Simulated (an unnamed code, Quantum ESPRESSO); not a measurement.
# GaN (Fm-3m): what a setting does to the phonons, part 2 of 4

Wanted: convergence of the phonon frequencies of GaN (Fm-3m).

Quantum ESPRESSO 7.5; DFT LDA, scalar-relativistic, plane waves, GBRV ultrasoft pseudopotentials.

So far. Step 5 (Zone-centre response): The acoustic modes at Γ come out as far as 10.1 cm⁻¹ from zero, where they should vanish, a sizeable error of basis and grid. The relaxed cell has a = 4.184 Å (conventional setting).

## (6) Modes with the sum rule

A rigid shift of the crystal must cost nothing, but grids and finite bases break this; the acoustic sum rule is imposed before the matrix is diagonalised again.

The input, dynmat.in:

```
 &input
    fildyn='g.dyn',
    asr='simple',
 /
```

Launch:

```console
$ dynmat.x -in dynmat.in > dynmat.out
```

The log of the run:

```text
[banner, memory and clock lines left out]
Program DYNMAT v.7.5

     Reading Dynamical Matrix from file g.dyn
     ...Force constants read
     ...epsilon and Z* not read (not found on file)
     A direction for q was not specified:TO-LO splitting will be absent

     Polarizability (A^3 units)
     multiply by 1.000000 for Clausius-Mossotti correction
         0.000000    0.000000    0.000000
         0.000000    0.000000    0.000000
         0.000000    0.000000    0.000000

     IR activities are in (D/A)^2/amu units

# mode   [cm-1]    [THz]      IR
    1     -0.00   -0.0000    0.0000
    2     -0.00   -0.0000    0.0000
    3      0.00    0.0000    0.0000
    4    261.53    7.8406    0.0000
    5    261.53    7.8406    0.0000
    6    261.53    7.8406    0.0000
```

Numbers from this step:

```yaml
highest_optical_zone_centre_mode_no_lo_to_term: 261.5 cm⁻¹
lowest_optical_zone_centre_mode: 261.5 cm⁻¹
```

Zone-centre frequencies as printed; negative means imaginary. Modes:

| mode | frequency (cm⁻¹) |
| --- | --- |
| 1 | 0 |
| 2 | 0 |
| 3 | 0 |
| 4 | 261.5 |
| 5 | 261.5 |
| 6 | 261.5 |

The rule moves no optical mode by more than 0.2 cm⁻¹.

## (7) Self-consistent run for the response, degauss 0.003 Ry

Smearing blurs the Fermi surface: a wide one hides Kohn anomalies, a narrow one needs more k-points.

The input, scf.in:

```
 &control
    calculation='scf',
    prefix='x',
    outdir='./tmp',
    pseudo_dir='./pseudo',
    tprnfor=.true.,
    tstress=.true.,
 /
 &system
    ibrav=0,
    nat=2,
    ntyp=2,
    ecutwfc=45.0,
    ecutrho=270.0,
    occupations='smearing',
    smearing='gaussian',
    degauss=0.003,
 /
 &electrons
    conv_thr=1.0d-12,
    mixing_beta=0.7,
    electron_maxstep=100,
 /
ATOMIC_SPECIES
 Ga     69.7230  Ga.upf
 N      14.0070  N.upf
CELL_PARAMETERS angstrom
    -2.091751626    0.000000000    2.091751626
     0.000000000    2.091751626    2.091751626
    -2.091751626    2.091751626    0.000000000
ATOMIC_POSITIONS crystal
 Ga     0.000000000   0.000000000   0.000000000
 N      0.500000000   0.500000000   0.500000000
K_POINTS automatic
 12 12 12 0 0 0
```

Launch:

```console
$ OMP_NUM_THREADS=1 mpirun -n 4 pw.x -nk 4 -in scf.in > scf.out
```

The log of the run:

```text
[banners, grids, parts of the stress and lines that vanish by symmetry left out]
[banner, memory and clock lines left out]
Program PWSCF v.7.5

[...]
kinetic-energy cutoff     =      45.0000  Ry
     charge density cutoff     =     270.0000  Ry
     scf convergence threshold =      1.0E-12
[...]
Exchange-correlation= SLA  PZ   NOGX NOGC
                           (   1   1   0   0   0   0   0)
[...]
48 Sym. Ops., with inversion, found
[...]
number of k points=    72  Gaussian smearing, width (Ry)=  0.0030
[...]
End of self-consistent calculation
[...]
the Fermi energy is    15.1631 ev
!    total energy              =    -435.15148475 Ry
[...]
convergence has been achieved in  10 iterations
[...]
atom    1 type  1   force =     0.00000000   -0.00000000    0.00000000
     atom    2 type  2   force =    -0.00000000    0.00000000   -0.00000000
     Total force =     0.000000     Total SCF correction =     0.000000
[...]
total   stress  (Ry/bohr**3)                   (kbar)     P=       -1.98
[...]
XML data file, charge density, pseudopotentials, collected wavefunctions
```

## (8) Zone-centre response, degauss 0.003 Ry

It starts from a fresh copy of the ground state of step 7.

The input, ph.in:

```
phonons
 &inputph
    prefix='x',
    outdir='./tmp',
    fildyn='s.dyn',
    tr2_ph=1.0d-18,
    alpha_mix(1)=0.4,
    nmix_ph=8,
 /
0.000000000 0.000000000 0.000000000
```

Launch:

```console
$ OMP_NUM_THREADS=1 mpirun -n 4 ph.x -nk 4 -in ph.in > ph.out
```

The log of the run:

```text
[banners, grids, parts of the stress and lines that vanish by symmetry left out]
[banner, memory and clock lines left out]
Program PHONON v.7.5

[...]
Exchange-correlation= PZ
                           (   1   1   0   0   0   0   0)
[...]
kinetic-energy cut-off    =      45.0000  Ry
     charge density cut-off    =     270.0000  Ry
     convergence threshold     =      1.0E-18
[...]
Exchange-correlation= PZ
                           (   1   1   0   0   0   0   0)
[...]
q = (   0.0000000   0.0000000   0.0000000 )
     49 Sym.Ops. (with q -> -q+G )
     G cutoff =  213.7234  (   9305 G-vectors)     FFT grid: ( 30, 30, 30)
     G cutoff =  142.4822  (   5029 G-vectors)  smooth grid: ( 24, 24, 24)
     number of k points=    72  Gaussian smearing, width (Ry)=  0.0030
[...]
Mode symmetry, O_h (m-3m)  point group:
[...]
Representation #   1 modes #   1   2   3
[...]
End of self-consistent calculation
     Convergence has been achieved
     Representation #   2 modes #   4   5   6
[...]
End of self-consistent calculation
     Convergence has been achieved
[...]
q = (    0.000000000   0.000000000   0.000000000 )
[...]
freq (    1) =      -0.302792 [THz] =     -10.100055 [cm-1]
     freq (    2) =      -0.302792 [THz] =     -10.100055 [cm-1]
     freq (    3) =      -0.302792 [THz] =     -10.100055 [cm-1]
     freq (    4) =       7.835103 [THz] =     261.350890 [cm-1]
     freq (    5) =       7.835103 [THz] =     261.350890 [cm-1]
     freq (    6) =       7.835103 [THz] =     261.350890 [cm-1]
[...]
Mode symmetry, O_h (m-3m)  point group:
     freq (   1-   3) =        -10.1  [cm-1]   --> T_1u G_15  G_4- I
     freq (   4-   6) =        261.4  [cm-1]   --> T_1u G_15  G_4- I
```

## (9) Self-consistent run for the response, degauss 0.006 Ry

Changes to scf.in since step 7:

```diff
@@ -16,3 +16,3 @@
     smearing='gaussian',
-    degauss=0.003,
+    degauss=0.006,
  /
```

Launch:

```console
$ OMP_NUM_THREADS=1 mpirun -n 4 pw.x -nk 4 -in scf.in > scf.out
```

The log of the run:

```text
[banners, grids, parts of the stress and lines that vanish by symmetry left out]
[banner, memory and clock lines left out]
Program PWSCF v.7.5

[...]
kinetic-energy cutoff     =      45.0000  Ry
     charge density cutoff     =     270.0000  Ry
     scf convergence threshold =      1.0E-12
[...]
Exchange-correlation= SLA  PZ   NOGX NOGC
                           (   1   1   0   0   0   0   0)
[...]
48 Sym. Ops., with inversion, found
[...]
number of k points=    72  Gaussian smearing, width (Ry)=  0.0060
[...]
End of self-consistent calculation
[...]
the Fermi energy is    15.1708 ev
!    total energy              =    -435.15148475 Ry
[...]
convergence has been achieved in  10 iterations
[...]
atom    1 type  1   force =    -0.00000000   -0.00000000    0.00000000
     atom    2 type  2   force =     0.00000000    0.00000000    0.00000000
     Total force =     0.000000     Total SCF correction =     0.000000
[...]
total   stress  (Ry/bohr**3)                   (kbar)     P=       -1.98
[...]
XML data file, charge density, pseudopotentials, collected wavefunctions
```

## (10) Zone-centre response, degauss 0.006 Ry

It starts from a fresh copy of the ground state of step 9.

ph.in is that of step 8.

Launch:

```console
$ OMP_NUM_THREADS=1 mpirun -n 4 ph.x -nk 4 -in ph.in > ph.out
```

The log of the run:

```text
[banners, grids, parts of the stress and lines that vanish by symmetry left out]
[banner, memory and clock lines left out]
Program PHONON v.7.5

[...]
Exchange-correlation= PZ
                           (   1   1   0   0   0   0   0)
[...]
kinetic-energy cut-off    =      45.0000  Ry
     charge density cut-off    =     270.0000  Ry
     convergence threshold     =      1.0E-18
[...]
Exchange-correlation= PZ
                           (   1   1   0   0   0   0   0)
[...]
q = (   0.0000000   0.0000000   0.0000000 )
     49 Sym.Ops. (with q -> -q+G )
     G cutoff =  213.7234  (   9305 G-vectors)     FFT grid: ( 30, 30, 30)
     G cutoff =  142.4822  (   5029 G-vectors)  smooth grid: ( 24, 24, 24)
     number of k points=    72  Gaussian smearing, width (Ry)=  0.0060
[...]
Mode symmetry, O_h (m-3m)  point group:
[...]
Representation #   1 modes #   1   2   3
[...]
End of self-consistent calculation
     Convergence has been achieved
     Representation #   2 modes #   4   5   6
[...]
End of self-consistent calculation
     Convergence has been achieved
[...]
q = (    0.000000000   0.000000000   0.000000000 )
[...]
freq (    1) =      -0.302980 [THz] =     -10.106326 [cm-1]
     freq (    2) =      -0.302980 [THz] =     -10.106326 [cm-1]
     freq (    3) =      -0.302980 [THz] =     -10.106326 [cm-1]
     freq (    4) =       7.835087 [THz] =     261.350376 [cm-1]
     freq (    5) =       7.835087 [THz] =     261.350376 [cm-1]
     freq (    6) =       7.835087 [THz] =     261.350376 [cm-1]
[...]
Mode symmetry, O_h (m-3m)  point group:
     freq (   1-   3) =        -10.1  [cm-1]   --> T_1u G_15  G_4- I
     freq (   4-   6) =        261.4  [cm-1]   --> T_1u G_15  G_4- I
```

## (11) Self-consistent run for the response, degauss 0.01 Ry

Changes to scf.in since step 9:

```diff
@@ -16,3 +16,3 @@
     smearing='gaussian',
-    degauss=0.006,
+    degauss=0.01,
  /
```

Launch:

```console
$ OMP_NUM_THREADS=1 mpirun -n 4 pw.x -nk 4 -in scf.in > scf.out
```

The log of the run:

```text
[banners, grids, parts of the stress and lines that vanish by symmetry left out]
[banner, memory and clock lines left out]
Program PWSCF v.7.5

[...]
kinetic-energy cutoff     =      45.0000  Ry
     charge density cutoff     =     270.0000  Ry
     scf convergence threshold =      1.0E-12
[...]
Exchange-correlation= SLA  PZ   NOGX NOGC
                           (   1   1   0   0   0   0   0)
[...]
48 Sym. Ops., with inversion, found
[...]
number of k points=    72  Gaussian smearing, width (Ry)=  0.0100
[...]
End of self-consistent calculation
[...]
the Fermi energy is    15.1878 ev
!    total energy              =    -435.15148480 Ry
[...]
convergence has been achieved in  10 iterations
[...]
atom    1 type  1   force =     0.00000000    0.00000000   -0.00000000
     atom    2 type  2   force =    -0.00000000   -0.00000000    0.00000000
     Total force =     0.000000     Total SCF correction =     0.000000
[...]
total   stress  (Ry/bohr**3)                   (kbar)     P=       -1.98
[...]
XML data file, charge density, pseudopotentials, collected wavefunctions
```

## (12) Linear response at Γ, degauss 0.01 Ry

It starts from a fresh copy of the ground state of step 11.

ph.in is that of step 10.

Launch:

```console
$ OMP_NUM_THREADS=1 mpirun -n 4 ph.x -nk 4 -in ph.in > ph.out
```

The log of the run:

```text
[banners, grids, parts of the stress and lines that vanish by symmetry left out]
[banner, memory and clock lines left out]
Program PHONON v.7.5

[...]
Exchange-correlation= PZ
                           (   1   1   0   0   0   0   0)
[...]
kinetic-energy cut-off    =      45.0000  Ry
     charge density cut-off    =     270.0000  Ry
     convergence threshold     =      1.0E-18
[...]
Exchange-correlation= PZ
                           (   1   1   0   0   0   0   0)
[...]
q = (   0.0000000   0.0000000   0.0000000 )
     49 Sym.Ops. (with q -> -q+G )
     G cutoff =  213.7234  (   9305 G-vectors)     FFT grid: ( 30, 30, 30)
     G cutoff =  142.4822  (   5029 G-vectors)  smooth grid: ( 24, 24, 24)
     number of k points=    72  Gaussian smearing, width (Ry)=  0.0100
[...]
Mode symmetry, O_h (m-3m)  point group:
[...]
Representation #   1 modes #   1   2   3
[...]
End of self-consistent calculation
     Convergence has been achieved
     Representation #   2 modes #   4   5   6
[...]
End of self-consistent calculation
     Convergence has been achieved
[...]
q = (    0.000000000   0.000000000   0.000000000 )
[...]
freq (    1) =      -0.303478 [THz] =     -10.122923 [cm-1]
     freq (    2) =      -0.303478 [THz] =     -10.122923 [cm-1]
     freq (    3) =      -0.303478 [THz] =     -10.122923 [cm-1]
     freq (    4) =       7.835119 [THz] =     261.351434 [cm-1]
     freq (    5) =       7.835119 [THz] =     261.351434 [cm-1]
     freq (    6) =       7.835119 [THz] =     261.351434 [cm-1]
[...]
Mode symmetry, O_h (m-3m)  point group:
     freq (   1-   3) =        -10.1  [cm-1]   --> T_1u G_15  G_4- I
     freq (   4-   6) =        261.4  [cm-1]   --> T_1u G_15  G_4- I
```

The highest optical mode lies at 261.4 cm⁻¹, +0.0 from the run before.

## (13) Ground state, degauss 0.02 Ry

Changes to scf.in since step 11:

```diff
@@ -16,3 +16,3 @@
     smearing='gaussian',
-    degauss=0.01,
+    degauss=0.02,
  /
```

Launch:

```console
$ OMP_NUM_THREADS=1 mpirun -n 4 pw.x -nk 4 -in scf.in > scf.out
```

The log of the run:

```text
[banners, grids, parts of the stress and lines that vanish by symmetry left out]
[banner, memory and clock lines left out]
Program PWSCF v.7.5

[...]
kinetic-energy cutoff     =      45.0000  Ry
     charge density cutoff     =     270.0000  Ry
     scf convergence threshold =      1.0E-12
[...]
Exchange-correlation= SLA  PZ   NOGX NOGC
                           (   1   1   0   0   0   0   0)
[...]
48 Sym. Ops., with inversion, found
[...]
number of k points=    72  Gaussian smearing, width (Ry)=  0.0200
[...]
End of self-consistent calculation
[...]
the Fermi energy is    15.2932 ev
!    total energy              =    -435.15149387 Ry
[...]
convergence has been achieved in  12 iterations
[...]
atom    1 type  1   force =    -0.00000000   -0.00000000    0.00000000
     atom    2 type  2   force =     0.00000000    0.00000000    0.00000000
     Total force =     0.000000     Total SCF correction =     0.000000
[...]
total   stress  (Ry/bohr**3)                   (kbar)     P=       -1.59
[...]
XML data file, charge density, pseudopotentials, collected wavefunctions
```

## (14) Linear response at Γ, degauss 0.02 Ry

It starts from a fresh copy of the ground state of step 13.

ph.in is that of step 12.

Launch:

```console
$ OMP_NUM_THREADS=1 mpirun -n 4 ph.x -nk 4 -in ph.in > ph.out
```

The log of the run:

```text
[banners, grids, parts of the stress and lines that vanish by symmetry left out]
[banner, memory and clock lines left out]
Program PHONON v.7.5

[...]
Exchange-correlation= PZ
                           (   1   1   0   0   0   0   0)
[...]
kinetic-energy cut-off    =      45.0000  Ry
     charge density cut-off    =     270.0000  Ry
     convergence threshold     =      1.0E-18
[...]
Exchange-correlation= PZ
                           (   1   1   0   0   0   0   0)
[...]
q = (   0.0000000   0.0000000   0.0000000 )
     49 Sym.Ops. (with q -> -q+G )
     G cutoff =  213.7234  (   9305 G-vectors)     FFT grid: ( 30, 30, 30)
     G cutoff =  142.4822  (   5029 G-vectors)  smooth grid: ( 24, 24, 24)
     number of k points=    72  Gaussian smearing, width (Ry)=  0.0200
[...]
Mode symmetry, O_h (m-3m)  point group:
[...]
Representation #   1 modes #   1   2   3
[...]
End of self-consistent calculation
     Convergence has been achieved
     Representation #   2 modes #   4   5   6
[...]
End of self-consistent calculation
     Convergence has been achieved
[...]
q = (    0.000000000   0.000000000   0.000000000 )
[...]
freq (    1) =      -0.310645 [THz] =     -10.361995 [cm-1]
     freq (    2) =      -0.310645 [THz] =     -10.361995 [cm-1]
     freq (    3) =      -0.310645 [THz] =     -10.361995 [cm-1]
     freq (    4) =       7.839748 [THz] =     261.505842 [cm-1]
     freq (    5) =       7.839748 [THz] =     261.505842 [cm-1]
     freq (    6) =       7.839748 [THz] =     261.505842 [cm-1]
[...]
Mode symmetry, O_h (m-3m)  point group:
     freq (   1-   3) =        -10.4  [cm-1]   --> T_1u G_15  G_4- I
     freq (   4-   6) =        261.5  [cm-1]   --> T_1u G_15  G_4- I
```

The highest optical mode lies at 261.5 cm⁻¹, +0.2 from the run before.

## (15) Ground state, degauss 0.04 Ry

Changes to scf.in since step 13:

```diff
@@ -16,3 +16,3 @@
     smearing='gaussian',
-    degauss=0.02,
+    degauss=0.04,
  /
```

Launch:

```console
$ OMP_NUM_THREADS=1 mpirun -n 4 pw.x -nk 4 -in scf.in > scf.out
```

The log of the run:

```text
[banners, grids, parts of the stress and lines that vanish by symmetry left out]
[banner, memory and clock lines left out]
Program PWSCF v.7.5

[...]
kinetic-energy cutoff     =      45.0000  Ry
     charge density cutoff     =     270.0000  Ry
     scf convergence threshold =      1.0E-12
[...]
Exchange-correlation= SLA  PZ   NOGX NOGC
                           (   1   1   0   0   0   0   0)
[...]
48 Sym. Ops., with inversion, found
[...]
number of k points=    72  Gaussian smearing, width (Ry)=  0.0400
[...]
End of self-consistent calculation
[...]
the Fermi energy is    15.5328 ev
!    total energy              =    -435.15162383 Ry
[...]
convergence has been achieved in  12 iterations
[...]
atom    1 type  1   force =    -0.00000000   -0.00000000   -0.00000000
     atom    2 type  2   force =    -0.00000000   -0.00000000    0.00000000
     Total force =     0.000000     Total SCF correction =     0.000000
[...]
total   stress  (Ry/bohr**3)                   (kbar)     P=        0.77
[...]
XML data file, charge density, pseudopotentials, collected wavefunctions
```

## (16) Linear response at Γ, degauss 0.04 Ry

It starts from a fresh copy of the ground state of step 15.

ph.in is that of step 14.

Launch:

```console
$ OMP_NUM_THREADS=1 mpirun -n 4 ph.x -nk 4 -in ph.in > ph.out
```

The log of the run:

```text
[banners, grids, parts of the stress and lines that vanish by symmetry left out]
[banner, memory and clock lines left out]
Program PHONON v.7.5

[...]
Exchange-correlation= PZ
                           (   1   1   0   0   0   0   0)
[...]
kinetic-energy cut-off    =      45.0000  Ry
     charge density cut-off    =     270.0000  Ry
     convergence threshold     =      1.0E-18
[...]
Exchange-correlation= PZ
                           (   1   1   0   0   0   0   0)
[...]
q = (   0.0000000   0.0000000   0.0000000 )
     49 Sym.Ops. (with q -> -q+G )
     G cutoff =  213.7234  (   9305 G-vectors)     FFT grid: ( 30, 30, 30)
     G cutoff =  142.4822  (   5029 G-vectors)  smooth grid: ( 24, 24, 24)
     number of k points=    72  Gaussian smearing, width (Ry)=  0.0400
[...]
Mode symmetry, O_h (m-3m)  point group:
[...]
Representation #   1 modes #   1   2   3
[...]
End of self-consistent calculation
     Convergence has been achieved
     Representation #   2 modes #   4   5   6
[...]
End of self-consistent calculation
     Convergence has been achieved
[...]
q = (    0.000000000   0.000000000   0.000000000 )
[...]
freq (    1) =      -0.308369 [THz] =     -10.286072 [cm-1]
     freq (    2) =      -0.308369 [THz] =     -10.286072 [cm-1]
     freq (    3) =      -0.308369 [THz] =     -10.286072 [cm-1]
     freq (    4) =       7.865058 [THz] =     262.350100 [cm-1]
     freq (    5) =       7.865058 [THz] =     262.350100 [cm-1]
     freq (    6) =       7.865058 [THz] =     262.350100 [cm-1]
[...]
Mode symmetry, O_h (m-3m)  point group:
     freq (   1-   3) =        -10.3  [cm-1]   --> T_1u G_15  G_4- I
     freq (   4-   6) =        262.4  [cm-1]   --> T_1u G_15  G_4- I
```

## (17) Ground state, degauss 0.08 Ry

Changes to scf.in since step 15:

```diff
@@ -16,3 +16,3 @@
     smearing='gaussian',
-    degauss=0.04,
+    degauss=0.08,
  /
```

Launch:

```console
$ OMP_NUM_THREADS=1 mpirun -n 4 pw.x -nk 4 -in scf.in > scf.out
```

The log of the run:

```text
[banners, grids, parts of the stress and lines that vanish by symmetry left out]
[banner, memory and clock lines left out]
Program PWSCF v.7.5

[...]
kinetic-energy cutoff     =      45.0000  Ry
     charge density cutoff     =     270.0000  Ry
     scf convergence threshold =      1.0E-12
[...]
Exchange-correlation= SLA  PZ   NOGX NOGC
                           (   1   1   0   0   0   0   0)
[...]
48 Sym. Ops., with inversion, found
[...]
number of k points=    72  Gaussian smearing, width (Ry)=  0.0800
[...]
End of self-consistent calculation
[...]
the Fermi energy is    15.8937 ev
!    total energy              =    -435.15307006 Ry
[...]
convergence has been achieved in  12 iterations
[...]
atom    1 type  1   force =    -0.00000000   -0.00000000   -0.00000000
     atom    2 type  2   force =     0.00000000    0.00000000    0.00000000
     Total force =     0.000000     Total SCF correction =     0.000000
[...]
total   stress  (Ry/bohr**3)                   (kbar)     P=       13.11
[...]
XML data file, charge density, pseudopotentials, collected wavefunctions
```

(Part 2 of 4 ends here.)

[Host names and launcher messages were left out of these logs when they were recorded.]

[Logs are printed without paths, hosts, clocks, repeated set-up lines and the standing remarks that a program may print on its own settings, such as how far it seeks lower states.]

[Hosts, paths, dates, database ids (printed as entryN), source tags and the programs' standing remarks are cut or masked in the printed files.]
